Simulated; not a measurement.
## B2O3 (P3_121): the gap up the ladder of methods

Wanted: a ladder of band gaps for B2O3 (P3_121), from density functionals to G0W0.

Method: density functionals, hybrids and G0W0, plane waves, PAW.

**1. Starting point**

It takes space group P3_121 (No. 152, trigonal). The conventional cell has a = 4.336 Å, b = 4.336 Å, c = 8.340 Å, α = 90.00°, β = 90.00°, γ = 120.00°. Nearest to B lie 3 O at 1.36 to 1.38 Å. Nearest to O lie 2 B at 1.37 to 1.38 Å. Nearest to O lie 2 B at 1.36 Å. Farther neighbours and most contacts between anions are not listed.

The cell and positions come from the Crystallography Open Database and are kept as given unless a step says otherwise.

The logs state that the PAW files were generated under PBE.

**2. LDA on the 6×6×4 mesh**

Levels along a band path and on the mesh show where this functional puts the band edges.

This step: DFT, LDA, plane waves, PAW; PAW set soft_1.

input.yaml

```yaml
crystal:
  lattice:
    - [4.3358, 0.0, 0.0]
    - [-2.1679, 3.7549129457, 0.0]
    - [0.0, 0.0, 8.3397]
  atoms:
    - { symbol: B, position: [0.3954, 0.2299, 0.2244] }
    - { symbol: B, position: [0.7701, 0.1655, 0.5577333333] }
    - { symbol: B, position: [0.8345, 0.6046, 0.8910666667] }
    - { symbol: B, position: [0.2299, 0.3954, 0.7756] }
    - { symbol: B, position: [0.1655, 0.7701, 0.4422666667] }
    - { symbol: B, position: [0.6046, 0.8345, 0.1089333333] }
    - { symbol: O, position: [0.6009, 0.1477, 0.1282] }
    - { symbol: O, position: [0.8523, 0.4532, 0.4615333333] }
    - { symbol: O, position: [0.5468, 0.3991, 0.7948666667] }
    - { symbol: O, position: [0.1477, 0.6009, 0.8718] }
    - { symbol: O, position: [0.4532, 0.8523, 0.5384666667] }
    - { symbol: O, position: [0.3991, 0.5468, 0.2051333333] }
    - { symbol: O, position: [0.1607, 0.0, 0.3333333333] }
    - { symbol: O, position: [0.0, 0.1607, 0.6666666667] }
    - { symbol: O, position: [0.8393, 0.8393, 0.0] }
kpoints:
  mp_grid: { grid: [6, 6, 4] }
  band_path:
    path:
      - [[0.0, 0.0, 0.0], [0.5, 0.0, 0.0], [0.33333333, 0.33333333, 0.0], [0.0, 0.0, 0.0], [0.0, 0.0, 0.5], [0.5, 0.0, 0.5], [0.33333333, 0.33333333, 0.5], [0.0, 0.0, 0.5]]
      - [[0.5, 0.0, 0.5], [0.5, 0.0, 0.0]]
      - [[0.33333333, 0.33333333, 0.5], [0.33333333, 0.33333333, 0.0]]
    npoints: 10
hamiltonian:
  xc: lda
  pseudopotentials: { kind: paw, paw: { folder: soft_1 }, xc_functional: pbe }
scf:
  occupations: { method: fermi_dirac, width: 0.02 }
  n_extra_bands: 9
output:
  eigenvalues: true
  write_density: true
  write_potential: true
  elf: true
  volumetric_format: npy
```

Command:

```console
$ dft run input.yaml --threads 3 --pin off --max-ram 92160MiB --backend cuda --events-out ev --progress --plain --runs-dir out --devices 1 --max-vram 13GiB
```

Numbers of over 12 decimals in the logs are rounded to 6 here.

The log of the run:

```text
scf.n_extra_bands = 9 over 36 filled bands (N_el = 72.0): the run solves 45 bands
GPUs: using 1 of 1 available (devices: 1).
Engine: dft, x86_64-unknown-linux-gnu
Pseudopotentials: kind: paw
Pseudopotential: B, paw, valence charge 3, recommended cutoff 420 eV (normal), soft_1/B.paw
Pseudopotential: O, paw, valence charge 6, recommended cutoff 420 eV (normal), soft_1/O.paw
Functional definition: SPW92
  exchange = slater_x
  correlation = pw_c
device memory: the entry about to start is reckoned to put 2.3 GiB on a device that reports 50.2 GiB free (of which the cap on the GPU budget leaves the run 13.0 GiB)
GPU FFT provider: cuFFT
GPU libraries: cuBLAS 13.8.2, cuFFT 12.4.0, cuSOLVER 12.3.4
Crystal: 15 atoms, lattice volume = 135.775 Å³
Basis set: ecut = 420 eV, 2685 PW (Γ)
Bands: 45, of which v1, the nominal top of the filled ones, is band 36 counted from 1 (35 counted from 0)
Symmetry: 6 space group operations
Space group: P3121 (ITA 152), of the structure as read, at distance tolerance 5.1e-5 Å
k-points: 24 of 144 (time reversal used)
Non-local potential: B, projectors of the file, l = 0: 2, l = 1: 2, l = 2: 1
Non-local potential: O, projectors of the file, l = 0: 2, l = 1: 2, l = 2: 1
PAW form: soft (Blöchl's): semilocal exchange-correlation on the pseudo side does not see the compensation charge
PAW frozen core: B, regenerated for the run's functional, and the local potential with it (the file was generated under x = pbe(κ = 0.804, μ = 0.219515), c = pbe(β = 0.066725))
PAW frozen core: O, regenerated for the run's functional, and the local potential with it (the file was generated under x = pbe(κ = 0.804, μ = 0.219515), c = pbe(β = 0.066725))
PAW one-centre angular grid: B, 110 points (default); XC on 64 Gauss nodes
PAW one-centre angular grid: O, 110 points (default); XC on 64 Gauss nodes
Initial density: superposition of atomic densities (chi_scale 0.1, normalization cell, long waves kept (reshape's long-wave potential 0.01 eV rms))
Initial wavefunctions: pseudopotential atomic-orbital guess
GPU buffer pool allocated for 54000 grid points (all kernels)
GPU transforms: local potential and band sums: pruned to the plane-wave sphere, on 30×30×60
Functional: x = slater, c = lda
SCF iter   1: F=—  HF=-5915.667498 eV  |F-HF|=—  |Δ(HF+E_count)|=         —  Δρ=1.29e-1  dr2=1.81e1  ethr=3.10e-3  ⟨swp⟩=9.2  Hψ=5295  notcnv=0
preconditioner: auto → Resta (q_TF=auto, 2.455 Å⁻¹)  ε∞=3.5  [insulator: Δε(μ)=7.498 eV  Ē_g=17.106 eV  σ=0.020 eV  W_gap=1.00  n_scr=36 (ndim 8)  ℏωp=27.0 eV  f_vac=0.000  D(μ)=0.00/eV (n_scr^D=0)  ε∞_Penn≈3.5]
SCF iter   2: F=—  HF=-5910.603332 eV  |F-HF|=—  |Δ(HF+E_count)|=    5.06e0  Δρ=4.81e-2  dr2=1.87e0  ethr=3.10e-3  ⟨swp⟩=3.0  Hψ=2403  notcnv=0  defer=72
SCF iter   3: F=—  HF=-5910.040717 eV  |F-HF|=—  |Δ(HF+E_count)|=   5.63e-1  Δρ=2.03e-2  dr2=4.33e-1  ethr=2.60e-3  ⟨swp⟩=2.6  Hψ=1177  notcnv=0  defer=72
SCF iter   4: F=—  HF=-5909.899179 eV  |F-HF|=—  |Δ(HF+E_count)|=   1.42e-1  Δρ=3.23e-3  dr2=6.69e-3  ethr=6.01e-4  ⟨swp⟩=3.0  Hψ=2162  notcnv=0  defer=72
SCF iter   5: F=—  HF=-5909.900954 eV  |F-HF|=—  |Δ(HF+E_count)|=   1.77e-3  Δρ=9.56e-4  dr2=9.40e-4  ethr=9.29e-6  ⟨swp⟩=2.5  Hψ=2015  notcnv=0  defer=72
SCF iter   6: F=—  HF=-5909.900828 eV  |F-HF|=—  |Δ(HF+E_count)|=   1.25e-4  Δρ=3.64e-4  dr2=1.24e-4  ethr=1.31e-6  ⟨swp⟩=2.0  Hψ=1765  notcnv=0  defer=72
SCF iter   7: F=—  HF=-5909.900676 eV  |F-HF|=—  |Δ(HF+E_count)|=   1.53e-4  Δρ=6.37e-5  dr2=3.33e-6  ethr=1.72e-7  ⟨swp⟩=2.0  Hψ=1842  notcnv=0  defer=72
SCF iter   8: F=—  HF=-5909.900772 eV  |F-HF|=—  |Δ(HF+E_count)|=   9.64e-5  Δρ=1.09e-5  dr2=1.45e-7  ethr=4.63e-9  ⟨swp⟩=2.0  Hψ=1653  notcnv=0  defer=72
SCF iter   9: F=-5909.900772 eV  HF=-5909.900772 eV  |F-HF|=4.13e-9  |Δ(HF+E_count)|=   3.49e-8  Δρ=2.71e-6  dr2=7.08e-9  ethr=1.39e-10  ⟨swp⟩=12.5  Hψ=4092  notcnv=0
SCF 1 converged in 9 iterations: F = -5909.900772 eV  dr2 = 7.08e-9
[...]
device memory: the entry about to start is reckoned to put 2.6 GiB on a device that reports 49.6 GiB free (of which the cap on the GPU budget leaves the run 13.0 GiB)
NSCF: frozen V_eff on 93 k-points
SCF converged after 9 iterations
Free energy (F): -5909.900772 eV
Harris-Foulkes:  -5909.900772 eV  (|F-HF|=4.13e-9)
Internal energy: -5909.900772 eV  (E = F + TS)
E sigma→0 (E₀):  -5909.900772 eV
Fermi energy:    5.537651 eV
--- Per-component energies (eV) ---
  E_band       = -335.451105
  E_kinetic    = 1818.282186
  E_local      = -4042.353596  (includes V_loc(G=0)·N_el)
  E_nonlocal   = 548.763512
  E_hartree    = 1402.793021
  E_xc         = -819.795716
  E_vxc        = -1033.232971  (∫ρ·V_xc dr)
  E_paw        = -1810.374741  (= ΣΔE_a)
  E_vpaw       = -432.508757  (= ΣTr[D̂ρ^β])
  E_aug_tail   = 0.007437  (compensation charges beyond the density's cutoff)
  E_ewald      = -3008.370174
  E_core_change = 1.147299  (= ΣΔE_core)
  E_smearing   = -0.000000  (= −TS)
  E_closure    = -0.000000  (closes the sum)
  Σ components = -5909.900772   (vs F -5909.900772, Δ=0.00e0)
--- Band table (eV; the first three rows and the last of 24) ---
  k-point 0: bands = [... 32 lower, 1.9017, 1.9017, 1.9920, 2.0630, 8.7965, 9.0088, 9.0088, 9.6840, ... 5 higher]
  k-point 1: bands = [... 32 lower, 1.7827, 1.9550, 2.0591, 2.0631, 8.7441, 8.7478, 9.3241, 9.9460, ... 5 higher]
  k-point 2: bands = [... 32 lower, 1.8039, 1.8039, 2.1178, 2.1178, 8.6749, 8.6749, 9.4694, 10.6361, ... 5 higher]
  k-point 23: bands = [... 32 lower, 1.9578, 1.9871, 2.2742, 2.2742, 9.3718, 10.3267, 10.3267, 11.4324, ... 5 higher]
```

Elapsed: 12 s, on 1 × NVIDIA H100 80GB HBM3 (shared by 6 runs) with 3 threads of AMD EPYC 7R13 (Zen 3), shared host; peak memory 0.93 GiB; 7.2 s of CPU time.

Numbers from this step:

- filled bands: 36
- gap: 6.322 eV
- valence top at: k = (0.233, 0.233, 0.500)
- conduction bottom at: k = (0.000, 0.000, 0.450)
- least direct gap: 6.554 eV

Over mesh and path the gap is 6.322 eV, from k = (0.233, 0.233, 0.500) to k = (0.000, 0.000, 0.450). The least direct gap found is 6.554 eV, at k = (0.000, 0.000, 0.450). On the 6×6×4 mesh alone the same run gives 6.330 eV, so that mesh misses an edge of LDA: 6.330 − 6.322 = +0.008 eV.

**3. r2SCAN on the 6×6×4 mesh**

r2SCAN is a meta-GGA: it depends on the kinetic-energy density as well as on the density and its gradient.

This step: DFT, r2SCAN, plane waves, PAW; PAW set soft_1.

Changes to input.yaml since step 2:

```diff
@@ -25,11 +25,16 @@
     path:
-      - [[0.0, 0.0, 0.0], [0.5, 0.0, 0.0], [0.33333333, 0.33333333, 0.0], [0.0, 0.0, 0.0], [0.0, 0.0, 0.5], [0.5, 0.0, 0.5], [0.33333333, 0.33333333, 0.5], [0.0, 0.0, 0.5]]
-      - [[0.5, 0.0, 0.5], [0.5, 0.0, 0.0]]
-      - [[0.33333333, 0.33333333, 0.5], [0.33333333, 0.33333333, 0.0]]
-    npoints: 10
+      - [0.0, 0.0, 0.0]
+      - [0.5, 0.0, 0.0]
+      - [0.33333333, 0.33333333, 0.0]
+      - [0.0, 0.0, 0.5]
+      - [0.5, 0.0, 0.5]
+      - [0.33333333, 0.33333333, 0.5]
+      - [0.233333331, 0.233333331, 0.5]
+      - [0.0, 0.0, 0.45]
+    npoints: 1
 hamiltonian:
-  xc: lda
-  pseudopotentials: { kind: paw, paw: { folder: soft_1 }, xc_functional: pbe }
+  xc: r2scan
+  pseudopotentials: { kind: paw, paw: { folder: soft_1 } }
 scf:
-  occupations: { method: fermi_dirac, width: 0.02 }
+  occupations: { method: fixed }
   n_extra_bands: 9
@@ -37,5 +42 @@
   eigenvalues: true
-  write_density: true
-  write_potential: true
-  elf: true
-  volumetric_format: npy
```

The log of the run:

```text
[...]
GPUs: using 1 of 1 available (devices: 1).
[...]
GPU FFT provider: cuFFT
GPU libraries: cuBLAS 13.8.2, cuFFT 12.4.0, cuSOLVER 12.3.4
Crystal: 15 atoms, lattice volume = 135.775 Å³
Basis set: ecut = 500 eV, 3421 PW (Γ), exchange–correlation on 128×128×256 points (64 copies of the dense FFT grid, shifted against one another)
Bands: 45, of which v1, the nominal top of the filled ones, is band 36 counted from 1 (35 counted from 0)
Symmetry: 6 space group operations
[...]
k-points: 24 of 144 (time reversal used)
[...]
GPU buffer pool allocated for 65536 grid points (all kernels)
[...]
SCF iter   1: F=—  HF=-6075.388265 eV  |F-HF|=—  |Δ(HF+E_count)|=         —  Δρ=1.35e-1  dr2=2.03e1  dr2_τ=3.30e0  ethr=3.10e-3  ⟨swp⟩=5.0  Hψ=4067  notcnv=0  defer=154
[...]
SCF iter   8: F=-6071.393198 eV  HF=-6071.393198 eV  |F-HF|=2.48e-9  |Δ(HF+E_count)|=   2.25e-6  Δρ=8.46e-6  dr2=7.60e-8  dr2_τ=5.63e-9  ethr=1.39e-10  ⟨swp⟩=13.0  Hψ=6220  notcnv=0
SCF 1 converged in 8 iterations: F = -6071.393198 eV  dr2 = 7.60e-8
[...]
NSCF: frozen V_eff on 8 k-points
SCF converged after 8 iterations
Free energy (F): -6071.393198 eV
[...]
Internal energy: -6071.393198 eV  (E = F + TS)
E sigma→0 (E₀):  -6071.393198 eV
Fermi energy:    2.200491 eV
[...]
--- Band table (eV; the first three rows and the last of 24) ---
  k-point 0: bands = [... 32 lower, 1.7390, 1.7390, 1.8633, 1.9462, 9.7100, 9.9638, 9.9638, 10.4713, ... 5 higher]
  k-point 1: bands = [... 32 lower, 1.6247, 1.8289, 1.9058, 1.9377, 9.6642, 9.6957, 10.2839, 10.7389, ... 5 higher]
  k-point 2: bands = [... 32 lower, 1.6821, 1.6821, 1.9747, 1.9747, 9.6096, 9.6096, 10.4314, 11.4501, ... 5 higher]
  k-point 23: bands = [... 32 lower, 1.8252, 1.8594, 2.1288, 2.1288, 10.3436, 11.3402, 11.3402, 12.4299, ... 5 higher]
```

Run time: 10 s. Hardware: 1 × NVIDIA H100 80GB HBM3 (shared by 6 runs) with 3 threads; peak memory 1 GiB.

This step gave:

```
gap                  : 7.402 eV
valence top at       : k = (0.233, 0.233, 0.500)
conduction bottom at : A
least direct gap     : 7.635 eV
```

Over mesh and listed points the gap is 7.402 eV, from k = (0.233, 0.233, 0.500) to k = (0.000, 0.000, 0.500). The least direct gap found is 7.635 eV, at k = (0.000, 0.000, 0.500). On the 6×6×4 mesh alone the same run gives 7.409 eV, so that mesh misses an edge of r2SCAN: 7.409 − 7.402 = +0.007 eV. r2SCAN against LDA: 7.402 − 6.322 = +1.080 eV. The runs also differ in plane-wave cutoff (420 eV and 500 eV), and the conduction bottom lies at another k point, so how much of this comes from the functional alone is not known.

**4. HSE06 on the 6×6×2 mesh**

HSE06 mixes in a quarter of exact exchange at short range.

This step: DFT, HSE06, plane waves, PAW; PAW set soft_1.

Changes to input.yaml since step 3:

```diff
@@ -22,3 +22,3 @@
 kpoints:
-  mp_grid: { grid: [6, 6, 4] }
+  mp_grid: { grid: [6, 6, 2] }
   band_path:
@@ -35,3 +35,3 @@
 hamiltonian:
-  xc: r2scan
+  xc: hse06
   pseudopotentials: { kind: paw, paw: { folder: soft_1 } }
```

The log of the run:

```text
[...]
GPUs: using 1 of 1 available (devices: 1).
[...]
davidson cushion auto → on  (no smearing: the cushion is to keep the highest requested band from converging to the state above it; pin scf.eigensolver.cushion to override)
[...]
GPU FFT provider: cuFFT
GPU libraries: cuBLAS 13.8.2, cuFFT 12.4.0, cuSOLVER 12.3.4
Crystal: 15 atoms, lattice volume = 135.775 Å³
Basis set: ecut = 420 eV, 2685 PW (Γ)
[...]
Fermi energy:    1.307340 eV
[...]
--- Band table (eV; the first three rows and the last of 14) ---
  k-point 0: bands = [... 32 lower, 0.8162, 0.8162, 0.9770, 1.1057, 9.9301, 10.2007, 10.2007, 10.7913, ... 5 higher]
  k-point 1: bands = [... 32 lower, 0.8169, 0.8169, 1.0759, 1.0759, 9.8323, 9.8323, 10.6837, 11.7852, ... 5 higher]
  k-point 2: bands = [... 32 lower, 0.6983, 0.7799, 1.0655, 1.1846, 10.0287, 10.4039, 10.5507, 11.2895, ... 5 higher]
  k-point 13: bands = [... 32 lower, 0.9095, 0.9632, 1.2246, 1.2246, 10.5911, 11.6223, 11.6223, 12.7752, ... 5 higher]
[key lines of the parts left out:]
Free energy (F): -6055.337333 eV
```

Run time: 50 s. Hardware: 1 × NVIDIA H100 80GB HBM3 (shared by 6 runs) with 3 threads; peak memory 1.7 GiB; 84 s of CPU time.

Numbers from this step:

- gap: 8.517 eV
- valence top at: k = (0.233, 0.233, 0.500)
- conduction bottom at: A
- least direct gap: 8.756 eV
- exact-exchange fraction: 0.25

Over mesh and listed points the gap is 8.517 eV, from k = (0.233, 0.233, 0.500) to k = (0.000, 0.000, 0.500). The least direct gap found is 8.756 eV, at k = (0.000, 0.000, 0.500). On the 6×6×2 mesh alone the same run gives 8.525 eV, so that mesh misses an edge of HSE06: 8.525 − 8.517 = +0.008 eV. HSE06 against LDA: 8.517 − 6.322 = +2.195 eV. The runs also differ in mesh (6×6×4 and 6×6×2), and the conduction bottom lies at another k point, so how much of this comes from the functional alone is not known.

**5. PBE0 on the 6×6×2 mesh**

PBE0 mixes in a quarter of exact exchange at all distances.

This step: DFT, PBE0, plane waves, PAW; PAW set soft_1.

Changes to input.yaml since step 4:

```diff
@@ -35,3 +35,3 @@
 hamiltonian:
-  xc: hse06
+  xc: pbe0
   pseudopotentials: { kind: paw, paw: { folder: soft_1 } }
```

The log of the run:

```text
[...]
GPUs: using 1 of 1 available (devices: 1).
[...]
GPU FFT provider: cuFFT
GPU libraries: cuBLAS 13.8.2, cuFFT 12.4.0, cuSOLVER 12.3.4
Crystal: 15 atoms, lattice volume = 135.775 Å³
Basis set: ecut = 420 eV, 2685 PW (Γ)
Bands: 45, of which v1, the nominal top of the filled ones, is band 36 counted from 1 (35 counted from 0)
Symmetry: 6 space group operations
[...]
k-points: 14 of 72 (time reversal used)
[...]
Fermi energy:    0.901108 eV
[...]
--- Band table (eV; the first three rows and the last of 14) ---
  k-point 0: bands = [... 32 lower, 0.4083, 0.4083, 0.5687, 0.6995, 10.3154, 10.5832, 10.5832, 11.1438, ... 5 higher]
  k-point 1: bands = [... 32 lower, 0.4085, 0.4085, 0.6679, 0.6679, 10.2141, 10.2141, 11.0707, 12.1454, ... 5 higher]
  k-point 2: bands = [... 32 lower, 0.2879, 0.3703, 0.6578, 0.7784, 10.4137, 10.7882, 10.9358, 11.6451, ... 5 higher]
  k-point 13: bands = [... 32 lower, 0.4993, 0.5540, 0.8174, 0.8174, 10.9755, 12.0144, 12.0144, 13.1655, ... 5 higher]
[key lines of the parts left out:]
Free energy (F): -6056.385525 eV
```

Wall time 48 s (1 × NVIDIA H100 80GB HBM3 (shared by 6 runs) with 3 threads); peak memory 1.6 GiB; 79 s of CPU time.

Numbers from this step:

| Item | Value |
| --- | --- |
| gap | 9.305 eV |
| valence top at | k = (0.233, 0.233, 0.500) |
| conduction bottom at | A |
| least direct gap | 9.546 eV |
| exact-exchange fraction | 0.25 |

Over mesh and listed points the gap is 9.305 eV, from k = (0.233, 0.233, 0.500) to k = (0.000, 0.000, 0.500). The least direct gap found is 9.546 eV, at k = (0.000, 0.000, 0.500). On the 6×6×2 mesh alone the same run gives 9.313 eV, so that mesh misses an edge of PBE0: 9.313 − 9.305 = +0.008 eV. PBE0 against HSE06: 9.305 − 8.517 = +0.788 eV, with the same mesh, files and cutoff, and both edges at the same k points.

**6. G0W0@LDA, 6×6×2 mesh, 744 empty bands, screening to 180 eV, PAW set soft_1 files**

G0W0 replaces the xc potential by a self-energy built once from the orbitals of the start. Levels are corrected in the window of bands that the input names, at points of the mesh.

This step: G0W0 on LDA, plane waves, PAW; PAW set soft_1.

Changes to input.yaml since step 5:

```diff
@@ -23,20 +23,12 @@
   mp_grid: { grid: [6, 6, 2] }
-  band_path:
-    path:
-      - [0.0, 0.0, 0.0]
-      - [0.5, 0.0, 0.0]
-      - [0.33333333, 0.33333333, 0.0]
-      - [0.0, 0.0, 0.5]
-      - [0.5, 0.0, 0.5]
-      - [0.33333333, 0.33333333, 0.5]
-      - [0.233333331, 0.233333331, 0.5]
-      - [0.0, 0.0, 0.45]
-    npoints: 1
 hamiltonian:
-  xc: pbe0
-  pseudopotentials: { kind: paw, paw: { folder: soft_1 } }
+  xc: lda
+  pseudopotentials: { kind: paw, paw: { folder: soft_1 }, xc_functional: pbe }
 scf:
   occupations: { method: fixed }
-  n_extra_bands: 9
-output:
-  eigenvalues: true
+gw:
+  n_empty_bands: 744
+  ecut_chi: 180.0
+  qp_bands: [v4, c4]
+  qp_kpoints: band_edges
+  screening: { model: contour_deformation }
```

The log of the run:

```text
GPUs: using 1 of 1 available (devices: 1).
[...]
GPU FFT provider: cuFFT
GPU libraries: cuBLAS 13.8.2, cuFFT 12.4.0, cuSOLVER 12.3.4
Crystal: 15 atoms, lattice volume = 135.775 Å³
Basis set: ecut = 420 eV, 2685 PW (Γ)
Bands: 51, of which v1, the nominal top of the filled ones, is band 36 counted from 1 (35 counted from 0)
Symmetry: 6 space group operations
[...]
k-points: 14 of 72 (time reversal used)
[...]
0    40      9.6839    -7.6514    -4.0113   -12.9217  0.8517    10.9529    10.9429  root
[...]
13    37      9.3718    -7.7294    -4.5472   -13.9666  0.8290    11.0848    11.0618  root
    13    38     10.3267    -8.0874    -4.8584   -14.7499  0.8193    12.1615    12.1308  root
    13    39     10.3267    -8.0874    -4.8584   -14.7499  0.8193    12.1615    12.1308  root
    13    40     11.4324    -9.0196    -4.8798   -15.7545  0.8113    13.3245    13.2875  root
[key lines of the parts left out:]
SCF converged after 9 iterations
Free energy (F): -5909.901060 eV
Fermi energy:    2.345244 eV
```

Wall time 87 s (1 × NVIDIA H100 80GB HBM3 (shared by 6 runs) with 3 threads); peak memory 3 GiB.

This step gave:

```
bands summed                                    : 780
RPA ε∞ on this mesh (eigenvalues)               : 2.760, 2.820, 2.820
plane waves in the screening matrix             : 739
G0W0 gap over the corrected points              : 9.432 eV
k of the valence top                            : 0.1667, 0.3333, -0.5
k of the conduction bottom                      : 0, 0, -0.5
starting gap on the mesh                        : 6.330 eV
Z at the valence top                            : 0.7892
Z at the conduction bottom                      : 0.8329
least direct G0W0 gap over the corrected points : 9.694 eV
```

Over all 14 irreducible mesh points the G0W0 gap is 9.432 eV, from k = (0.167, 0.333, -0.500) to k = (0.000, 0.000, -0.500). The LDA gap of this run on the mesh is 6.330 eV. The two states that bound the G0W0 gap lie that far apart at the start, so the correction of the gap is 9.432 − 6.330 = +3.102 eV.

(Part 1 of 2 ends here.)

[Paths, hosts, dates, memory and timing lines, banners, echoed tables and standing remarks are left out of the program output.]

[Logs are printed without paths, hosts, clocks, repeated set-up lines and the standing remarks that a program may print on its own settings, such as how far it seeks lower states.]

[Runs of the session that timed out or met a known fault of the program may be left out.]

[Cells called generated may have been cut or substituted from an entry of the Crystallography Open Database or the Materials Project.]

[Hosts, paths, dates, database ids (printed as entryN), source tags and the programs' standing remarks are cut or masked in the printed files.]

[Where an RPA ε∞ is given, it is that of the G0W0 mesh and is not shown converged in it. Names of k-points follow the symmetry that the program found, which can be lower than the space group named. Band edges on a path are those of the sampled points; other points can move an edge, and change direct to indirect where valleys lie close.]

[Hybrid gaps are those of their k-mesh and are not shown converged in it.]
